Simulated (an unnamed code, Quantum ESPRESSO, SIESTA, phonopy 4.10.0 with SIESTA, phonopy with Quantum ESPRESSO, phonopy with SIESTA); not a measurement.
# SrCl2 (Fm-3m): what a setting does to phonons from forces, part 2 of 3

Aim: how the phonons of SrCl2 (Fm-3m) from displaced cells move with one setting, and at what cost.

Quantum ESPRESSO 7.5; DFT LDA, plane waves, GBRV ultrasoft pseudopotentials (first level; the others are named where they enter).

So far, highest optical zone-centre mode (no LO-TO term) (cm⁻¹): step 5 (from forces to phonons, Quantum ESPRESSO LDA (own cell)) 192.

## (7) From forces to phonons, energy shift 0.001 Ry

Level of this step: DFT LDA, numerical atomic orbitals (SZ), PseudoDojo norm-conserving pseudopotentials converted to PSML (phonopy 4.10.0 with SIESTA).

The input, phonons.py:

```python
import numpy as np
import phonopy

ph = phonopy.load('phonopy_disp.yaml', produce_fc=False, is_nac=False)
f = np.load('forces.npy')
ph.forces = f - f.mean(axis=1, keepdims=True)
ph.produce_force_constants()
ph.symmetrize_force_constants()
ph.run_qpoints([[0, 0, 0]])
print('THz', np.round(ph.qpoints.frequencies[0], 3))
ph.set_irreps([0, 0, 0], degeneracy_tolerance=0.05)
ph.show_irreps()
```

The run is started by

```console
python phonons.py
```

Output:

```text
THz [-0.     0.     0.     6.417  6.417  6.417  7.436  7.436  7.436]

-------------------------------
  Irreducible representations
-------------------------------
q-point: [0. 0. 0.]
Point group: m-3m
Point group at q-point: m-3m

Original rotation matrices:

     1         2         3         4         5         6
 --------  --------  --------  --------  --------  --------
  1  0  0  -1  0  0   1  1  1  -1 -1 -1   0  1  0   0 -1  0
  0  1  0   0 -1  0   0  0 -1   0  0  1   1  0  0  -1  0  0
  0  0  1   0  0 -1  -1  0  0   1  0  0  -1 -1 -1   1  1  1

     7         8         9        10        11        12
 --------  --------  --------  --------  --------  --------
[...]
13        14        15        16        17        18
 --------  --------  --------  --------  --------  --------
[...]
37        38        39        40        41        42
[...]
43        44        45        46        47        48
[...]
Transformation matrix:

-0.500  0.000 -0.500
 0.000  0.500  0.500
 0.500  0.500  0.000

[...]
C4        S4       C4^2       sgh       C2        sgd
[...]
C4^2       sgh       C2        sgd       C3        S6
[...]
C2        sgd       C3        S6        C4        S4
[...]
C3        S6        C2        sgd       C3        S6
[...]
C4        S4        C3        S6        C4        S4
[...]
C3        S6        C2        sgd       C3        S6
 --------  --------  --------  --------  --------  --------
[...]
C2        sgd       C3        S6        C4        S4
 --------  --------  --------  --------  --------  --------
[...]
0  0 -1   0  0  1   0  0 -1   0  0  1   0  0 -1   0  0  1
  0 -1  0   0  1  0  -1  0  0   1  0  0   0  1  0   0 -1  0

Character table:

  1 (  -0.000): T1u
    ( 3,   0.0) ( 3, 180.0) ( 1,   0.0) ( 1, 180.0) ( 1, 180.0) ( 1,   0.0)
    ( 1,   0.0) ( 1, 180.0) ( 1, 180.0) ( 1,   0.0) ( 1, 180.0) ( 1,   0.0)
    ( 1, 180.0) ( 1,   0.0) ( 1, 180.0) ( 1,   0.0) ( 0,   0.0) ( 0,   0.0)
[...]
4 (   6.417): T1u
[...]
7 (   7.436): T2g
[...]
( 0,   0.0) ( 0,   0.0) ( 1,   0.0) ( 1,   0.0) ( 0,   0.0) ( 0,   0.0)
    ( 1,   0.0) ( 1,   0.0) ( 0,   0.0) ( 0,   0.0) ( 1, 180.0) ( 1, 180.0)
```

The highest optical mode goes from 192 cm⁻¹ in the first run to 248 cm⁻¹ in the same cell.

## (8) The two compared: Quantum ESPRESSO LDA GBRV ultrasoft 40 (own cell) and SIESTA LDA SZ, shift 0.001 Ry

Both runs label their modes, so like is set beside like.

Worked out from the results:

```yaml
root_mean_square_difference: 57.38 cm⁻¹
largest_difference: 58.41 cm⁻¹
```

Optical modes, paired by symmetry label. Frequencies side by side, by row:

```
q (reciprocal lattice)  mode  Quantum ESPRESSO LDA GBRV ultrasoft 40 (own cell) (cm⁻¹)  SIESTA LDA SZ, shift 0.001 Ry (cm⁻¹)
                 0 0 0     4                                                     155.6                                   214
                 0 0 0     5                                                     155.6                                   214
                 0 0 0     6                                                     155.6                                   214
                 0 0 0     7                                                     191.7                                   248
                 0 0 0     8                                                     191.7                                   248
                 0 0 0     9                                                     191.7                                   248
```

The largest difference on the solved modes is 58.4 cm⁻¹, 30 % of the first level's highest frequency, on a mode that goes from 156 to 214 cm⁻¹.

## (9) Forces on displaced atoms, energy shift 0.005 Ry

The input, forces.py:

```python
import os
import numpy as np
from ase.io import read, write
from ase.units import Rydberg
from ase.calculators.siesta import Siesta
from ase.calculators.siesta.parameters import Species
from glob import glob

def calculator(label):
    return Siesta(label='siesta', directory=label, command='mpirun -n 2 siesta < PREFIX.fdf > PREFIX.out', xc='PW92', basis_set='SZ',
                  energy_shift=0.005 * Rydberg, mesh_cutoff=800 * Rydberg, spin='non-polarized', pseudo_path=os.path.abspath('pseudo'), symlink_pseudos=True,
                  species=[Species(symbol=e, basis_set='SZ', pseudopotential=e + '.psml') for e in ['Sr', 'Cl']],
                  fdf_arguments={'kgrid.MonkhorstPack': ['6 0 0 0.0', '0 6 0 0.0', '0 0 6 0.0'], 'SCF.DM.Tolerance': 1e-6, 'MaxSCFIterations': 200, 'SCF.MustConverge': True,
                                 'ElectronicTemperature': '0.01 eV', 'SCF.Mixer.Weight': 0.2, 'SCF.Mixer.History': 8, 'Diag.ParallelOverK': True,
                                 'Grid.CellSampling': ['0.5 0.5 0.0', '0.5 0.0 0.5', '0.0 0.5 0.5']})

forces = []
for name in sorted(glob('POSCAR-*')):
    atoms = read(name, format='vasp')
    atoms.calc = calculator(name.replace('POSCAR', 'disp'))
    forces.append(atoms.get_forces())
    print(name, 'energy', round(atoms.get_potential_energy(), 6), 'eV  largest force', round(float(abs(forces[-1]).max()), 5), 'eV/A', flush=True)
np.save('forces.npy', np.array(forces))
```

The input, POSCAR:

```
Sr Cl
 1.0000000000000000
    -3.3994714000000008    0.0000000000000000    3.3994714000000013
     0.0000000000000000    3.3994713999999995    3.3994714000000017
    -3.3994714000000008    3.3994713999999995    0.0000000000000000
 Sr  Cl 
   1   2
Direct
  0.0000000000000000  0.0000000000000000  0.0000000000000000
  0.7500000000000001  0.7499999999999998  0.7500000000000000
  0.2500000000000000  0.2500000000000000  0.2500000000000000
```

The input, displace.py:

```python
import phonopy
from phonopy.interface.calculator import read_crystal_structure, write_supercells_with_displacements

cell, info = read_crystal_structure('POSCAR', interface_mode='vasp')
ph = phonopy.Phonopy(cell, supercell_matrix=[1, 1, 1], primitive_matrix='P')
ph.generate_displacements(distance=0.02)
write_supercells_with_displacements('vasp', ph.supercell, ph.supercells_with_displacements)
ph.save('phonopy_disp.yaml')
print(len(ph.supercells_with_displacements), 'displaced supercells of', len(ph.supercell), 'atoms')
```

The run is started by

```console
python displace.py
python forces.py
```

Output:

```text
POSCAR-001 energy -1827.73532 eV  largest force 0.09063 eV/A
POSCAR-002 energy -1827.735532 eV  largest force 0.07514 eV/A
```

The largest force components lie between 0.075 and 0.091 eV/Å.

## (10) From forces to phonons, energy shift 0.005 Ry

phonons.py is that of step 7.

The run is started by

```console
python phonons.py
```

Output:

```text
THz [-0.     0.     0.     6.326  6.326  6.326  7.136  7.136  7.136]

-------------------------------
  Irreducible representations
-------------------------------
q-point: [0. 0. 0.]
Point group: m-3m
Point group at q-point: m-3m

Original rotation matrices:

     1         2         3         4         5         6
 --------  --------  --------  --------  --------  --------
  1  0  0  -1  0  0   1  1  1  -1 -1 -1   0  1  0   0 -1  0
  0  1  0   0 -1  0   0  0 -1   0  0  1   1  0  0  -1  0  0
  0  0  1   0  0 -1  -1  0  0   1  0  0  -1 -1 -1   1  1  1

     7         8         9        10        11        12
 --------  --------  --------  --------  --------  --------
[...]
13        14        15        16        17        18
 --------  --------  --------  --------  --------  --------
[...]
37        38        39        40        41        42
[...]
43        44        45        46        47        48
[...]
Transformation matrix:

-0.500  0.000 -0.500
 0.000  0.500  0.500
 0.500  0.500  0.000

[...]
C4        S4       C4^2       sgh       C2        sgd
[...]
C4^2       sgh       C2        sgd       C3        S6
[...]
C2        sgd       C3        S6        C4        S4
[...]
C3        S6        C2        sgd       C3        S6
[...]
C4        S4        C3        S6        C4        S4
[...]
C3        S6        C2        sgd       C3        S6
 --------  --------  --------  --------  --------  --------
[...]
C2        sgd       C3        S6        C4        S4
 --------  --------  --------  --------  --------  --------
[...]
0  0 -1   0  0  1   0  0 -1   0  0  1   0  0 -1   0  0  1
  0 -1  0   0  1  0  -1  0  0   1  0  0   0  1  0   0 -1  0

Character table:

  1 (  -0.000): T1u
    ( 3,   0.0) ( 3, 180.0) ( 1,   0.0) ( 1, 180.0) ( 1, 180.0) ( 1,   0.0)
    ( 1,   0.0) ( 1, 180.0) ( 1, 180.0) ( 1,   0.0) ( 1, 180.0) ( 1,   0.0)
    ( 1, 180.0) ( 1,   0.0) ( 1, 180.0) ( 1,   0.0) ( 0,   0.0) ( 0,   0.0)
[...]
4 (   6.326): T1u
[...]
7 (   7.136): T2g
[...]
( 0,   0.0) ( 0,   0.0) ( 1,   0.0) ( 1,   0.0) ( 0,   0.0) ( 0,   0.0)
    ( 1,   0.0) ( 1,   0.0) ( 0,   0.0) ( 0,   0.0) ( 1, 180.0) ( 1, 180.0)
```

The highest optical mode goes from 192 cm⁻¹ in the first run to 238 cm⁻¹ in the same cell.

## (11) Side by side: Quantum ESPRESSO LDA GBRV ultrasoft 40 (own cell) and SIESTA LDA SZ, shift 0.005 Ry

Numbers from this step:

```
root-mean-square difference : 51.05 cm⁻¹
largest difference          : 55.38 cm⁻¹
```

Optical modes, paired by symmetry label. Frequencies side by side, by row:

```
q (reciprocal lattice)  mode  Quantum ESPRESSO LDA GBRV ultrasoft 40 (own cell) (cm⁻¹)  SIESTA LDA SZ, shift 0.005 Ry (cm⁻¹)
                 0 0 0     4                                                     155.6                                   211
                 0 0 0     5                                                     155.6                                   211
                 0 0 0     6                                                     155.6                                   211
                 0 0 0     7                                                     191.7                                   238
                 0 0 0     8                                                     191.7                                   238
                 0 0 0     9                                                     191.7                                   238
```

The largest difference on the solved modes is 55.4 cm⁻¹, 29 % of the first level's highest frequency, on a mode that goes from 156 to 211 cm⁻¹.

## (12) Displaced cells, energy shift 0.01 Ry

forces.py: that of step 9 with these lines changed.

```diff
@@ -10,3 +10,3 @@
     return Siesta(label='siesta', directory=label, command='mpirun -n 2 siesta < PREFIX.fdf > PREFIX.out', xc='PW92', basis_set='SZ',
-                  energy_shift=0.005 * Rydberg, mesh_cutoff=800 * Rydberg, spin='non-polarized', pseudo_path=os.path.abspath('pseudo'), symlink_pseudos=True,
+                  energy_shift=0.01 * Rydberg, mesh_cutoff=800 * Rydberg, spin='non-polarized', pseudo_path=os.path.abspath('pseudo'), symlink_pseudos=True,
                   species=[Species(symbol=e, basis_set='SZ', pseudopotential=e + '.psml') for e in ['Sr', 'Cl']],
```

POSCAR is that of step 9.

displace.py is that of step 9.

The run is started by

```console
python displace.py
python forces.py
```

Output:

```text
POSCAR-001 energy -1825.845818 eV  largest force 0.08085 eV/A
POSCAR-002 energy -1825.846019 eV  largest force 0.06775 eV/A
```

The largest force components lie between 0.068 and 0.081 eV/Å.

## (13) Force constants by phonopy, energy shift 0.01 Ry

phonons.py is that of step 10.

The run is started by

```console
python phonons.py
```

Output:

```text
THz [0.    0.    0.    5.978 5.978 5.978 6.772 6.772 6.772]

-------------------------------
  Irreducible representations
-------------------------------
q-point: [0. 0. 0.]
Point group: m-3m
Point group at q-point: m-3m

Original rotation matrices:

     1         2         3         4         5         6
 --------  --------  --------  --------  --------  --------
  1  0  0  -1  0  0   1  1  1  -1 -1 -1   0  1  0   0 -1  0
  0  1  0   0 -1  0   0  0 -1   0  0  1   1  0  0  -1  0  0
  0  0  1   0  0 -1  -1  0  0   1  0  0  -1 -1 -1   1  1  1

     7         8         9        10        11        12
 --------  --------  --------  --------  --------  --------
[...]
13        14        15        16        17        18
 --------  --------  --------  --------  --------  --------
[...]
37        38        39        40        41        42
[...]
43        44        45        46        47        48
[...]
Transformation matrix:

-0.500  0.000 -0.500
 0.000  0.500  0.500
 0.500  0.500  0.000

[...]
C4        S4       C4^2       sgh       C2        sgd
[...]
C4^2       sgh       C2        sgd       C3        S6
[...]
C2        sgd       C3        S6        C4        S4
[...]
C3        S6        C2        sgd       C3        S6
[...]
C4        S4        C3        S6        C4        S4
[...]
C3        S6        C2        sgd       C3        S6
 --------  --------  --------  --------  --------  --------
[...]
C2        sgd       C3        S6        C4        S4
 --------  --------  --------  --------  --------  --------
[...]
0  0 -1   0  0  1   0  0 -1   0  0  1   0  0 -1   0  0  1
  0 -1  0   0  1  0  -1  0  0   1  0  0   0  1  0   0 -1  0

Character table:

  1 (  -0.000): T1u
    ( 3,   0.0) ( 3, 180.0) ( 1,   0.0) ( 1, 180.0) ( 1, 180.0) ( 1,   0.0)
    ( 1,   0.0) ( 1, 180.0) ( 1, 180.0) ( 1,   0.0) ( 1, 180.0) ( 1,   0.0)
    ( 1, 180.0) ( 1,   0.0) ( 1, 180.0) ( 1,   0.0) ( 0,   0.0) ( 0,   0.0)
[...]
4 (   5.978): T1u
[...]
7 (   6.772): T2g
[...]
( 0,   0.0) ( 0,   0.0) ( 1,   0.0) ( 1,   0.0) ( 0,   0.0) ( 0,   0.0)
    ( 1,   0.0) ( 1,   0.0) ( 0,   0.0) ( 0,   0.0) ( 1, 180.0) ( 1, 180.0)
```

The highest optical mode goes from 192 cm⁻¹ in the first run to 226 cm⁻¹ in the same cell.

## (14) Side by side: Quantum ESPRESSO LDA GBRV ultrasoft 40 (own cell) and SIESTA LDA SZ, shift 0.01 Ry

Numbers from this step:

```
root-mean-square difference : 39.27 cm⁻¹
largest difference          : 43.76 cm⁻¹
```

Optical modes, paired by symmetry label. Frequencies side by side, by row:

```
q (reciprocal lattice)  mode  Quantum ESPRESSO LDA GBRV ultrasoft 40 (own cell) (cm⁻¹)  SIESTA LDA SZ, shift 0.01 Ry (cm⁻¹)
                 0 0 0     4                                                     155.6                                199.4
                 0 0 0     5                                                     155.6                                199.4
                 0 0 0     6                                                     155.6                                199.4
                 0 0 0     7                                                     191.7                                225.9
                 0 0 0     8                                                     191.7                                225.9
                 0 0 0     9                                                     191.7                                225.9
```

The largest difference on the solved modes is 43.8 cm⁻¹, 23 % of the first level's highest frequency, on a mode that goes from 156 to 199 cm⁻¹.

## (15) Forces on displaced atoms, energy shift 0.02 Ry

forces.py: that of step 12 with these lines changed.

```diff
@@ -10,3 +10,3 @@
     return Siesta(label='siesta', directory=label, command='mpirun -n 2 siesta < PREFIX.fdf > PREFIX.out', xc='PW92', basis_set='SZ',
-                  energy_shift=0.01 * Rydberg, mesh_cutoff=800 * Rydberg, spin='non-polarized', pseudo_path=os.path.abspath('pseudo'), symlink_pseudos=True,
+                  energy_shift=0.02 * Rydberg, mesh_cutoff=800 * Rydberg, spin='non-polarized', pseudo_path=os.path.abspath('pseudo'), symlink_pseudos=True,
                   species=[Species(symbol=e, basis_set='SZ', pseudopotential=e + '.psml') for e in ['Sr', 'Cl']],
```

POSCAR is that of step 12.

displace.py is that of step 12.

The run is started by

```console
python displace.py
python forces.py
```

Output:

```text
POSCAR-001 energy -1821.674877 eV  largest force 0.06612 eV/A
POSCAR-002 energy -1821.675012 eV  largest force 0.05589 eV/A
```

The largest force components lie between 0.056 and 0.066 eV/Å.

## (16) Force constants by phonopy, energy shift 0.02 Ry

phonons.py is that of step 13.

The run is started by

```console
python phonons.py
```

Output:

```text
THz [0.    0.    0.    5.386 5.386 5.386 6.25  6.25  6.25 ]

-------------------------------
  Irreducible representations
-------------------------------
q-point: [0. 0. 0.]
Point group: m-3m
Point group at q-point: m-3m

Original rotation matrices:

     1         2         3         4         5         6
 --------  --------  --------  --------  --------  --------
  1  0  0  -1  0  0   1  1  1  -1 -1 -1   0  1  0   0 -1  0
  0  1  0   0 -1  0   0  0 -1   0  0  1   1  0  0  -1  0  0
  0  0  1   0  0 -1  -1  0  0   1  0  0  -1 -1 -1   1  1  1

     7         8         9        10        11        12
 --------  --------  --------  --------  --------  --------
[...]
13        14        15        16        17        18
 --------  --------  --------  --------  --------  --------
[...]
37        38        39        40        41        42
[...]
43        44        45        46        47        48
[...]
Transformation matrix:

-0.500  0.000 -0.500
 0.000  0.500  0.500
 0.500  0.500  0.000

[...]
C4        S4       C4^2       sgh       C2        sgd
[...]
C4^2       sgh       C2        sgd       C3        S6
[...]
C2        sgd       C3        S6        C4        S4
[...]
C3        S6        C2        sgd       C3        S6
[...]
C4        S4        C3        S6        C4        S4
[...]
C3        S6        C2        sgd       C3        S6
 --------  --------  --------  --------  --------  --------
[...]
C2        sgd       C3        S6        C4        S4
 --------  --------  --------  --------  --------  --------
[...]
0  0 -1   0  0  1   0  0 -1   0  0  1   0  0 -1   0  0  1
  0 -1  0   0  1  0  -1  0  0   1  0  0   0  1  0   0 -1  0

Character table:

  1 (  -0.000): T1u
    ( 3,   0.0) ( 3, 180.0) ( 1,   0.0) ( 1, 180.0) ( 1, 180.0) ( 1,   0.0)
    ( 1,   0.0) ( 1, 180.0) ( 1, 180.0) ( 1,   0.0) ( 1, 180.0) ( 1,   0.0)
    ( 1, 180.0) ( 1,   0.0) ( 1, 180.0) ( 1,   0.0) ( 0,   0.0) ( 0,   0.0)
[...]
4 (   5.386): T1u
[...]
7 (   6.250): T2g
[...]
( 0,   0.0) ( 0,   0.0) ( 1,   0.0) ( 1,   0.0) ( 0,   0.0) ( 0,   0.0)
    ( 1,   0.0) ( 1,   0.0) ( 0,   0.0) ( 0,   0.0) ( 1, 180.0) ( 1, 180.0)
```

The highest optical mode goes from 192 cm⁻¹ in the first run to 208 cm⁻¹ in the same cell.

## (17) The two compared: Quantum ESPRESSO LDA GBRV ultrasoft 40 (own cell) and SIESTA LDA SZ, shift 0.02 Ry

Numbers from this step:

| Property | Result |
| --- | --- |
| root-mean-square difference | 20.72 cm⁻¹ |
| largest difference | 24.03 cm⁻¹ |

Optical modes, paired by symmetry label. Frequencies side by side, by row:

```
q (reciprocal lattice)  mode  Quantum ESPRESSO LDA GBRV ultrasoft 40 (own cell) (cm⁻¹)  SIESTA LDA SZ, shift 0.02 Ry (cm⁻¹)
                 0 0 0     4                                                     155.6                                179.7
                 0 0 0     5                                                     155.6                                179.7
                 0 0 0     6                                                     155.6                                179.7
                 0 0 0     7                                                     191.7                                208.5
                 0 0 0     8                                                     191.7                                208.5
                 0 0 0     9                                                     191.7                                208.5
```

The largest difference on the solved modes is 24.0 cm⁻¹, 13 % of the first level's highest frequency, on a mode that goes from 156 to 180 cm⁻¹.

## (18) Displaced cells, energy shift 0.05 Ry

forces.py: that of step 15 with these lines changed.

```diff
@@ -10,3 +10,3 @@
     return Siesta(label='siesta', directory=label, command='mpirun -n 2 siesta < PREFIX.fdf > PREFIX.out', xc='PW92', basis_set='SZ',
-                  energy_shift=0.02 * Rydberg, mesh_cutoff=800 * Rydberg, spin='non-polarized', pseudo_path=os.path.abspath('pseudo'), symlink_pseudos=True,
+                  energy_shift=0.05 * Rydberg, mesh_cutoff=800 * Rydberg, spin='non-polarized', pseudo_path=os.path.abspath('pseudo'), symlink_pseudos=True,
                   species=[Species(symbol=e, basis_set='SZ', pseudopotential=e + '.psml') for e in ['Sr', 'Cl']],
```

POSCAR is that of step 15.

displace.py is that of step 15.

The run is started by

```console
python displace.py
python forces.py
```

Output:

```text
POSCAR-001 energy -1808.764528 eV  largest force 0.04141 eV/A
POSCAR-002 energy -1808.764507 eV  largest force 0.04286 eV/A
```

The largest force component is 0.043 eV/Å.

[end of part 2 of 3]

[Host names and launcher messages were left out of these logs when they were recorded.]

[Logs are printed without paths, hosts, clocks, repeated set-up lines and the standing remarks that a program may print on its own settings, such as how far it seeks lower states.]

[Hosts, paths, dates, database ids (printed as entryN), source tags and the programs' standing remarks are cut or masked in the printed files.]
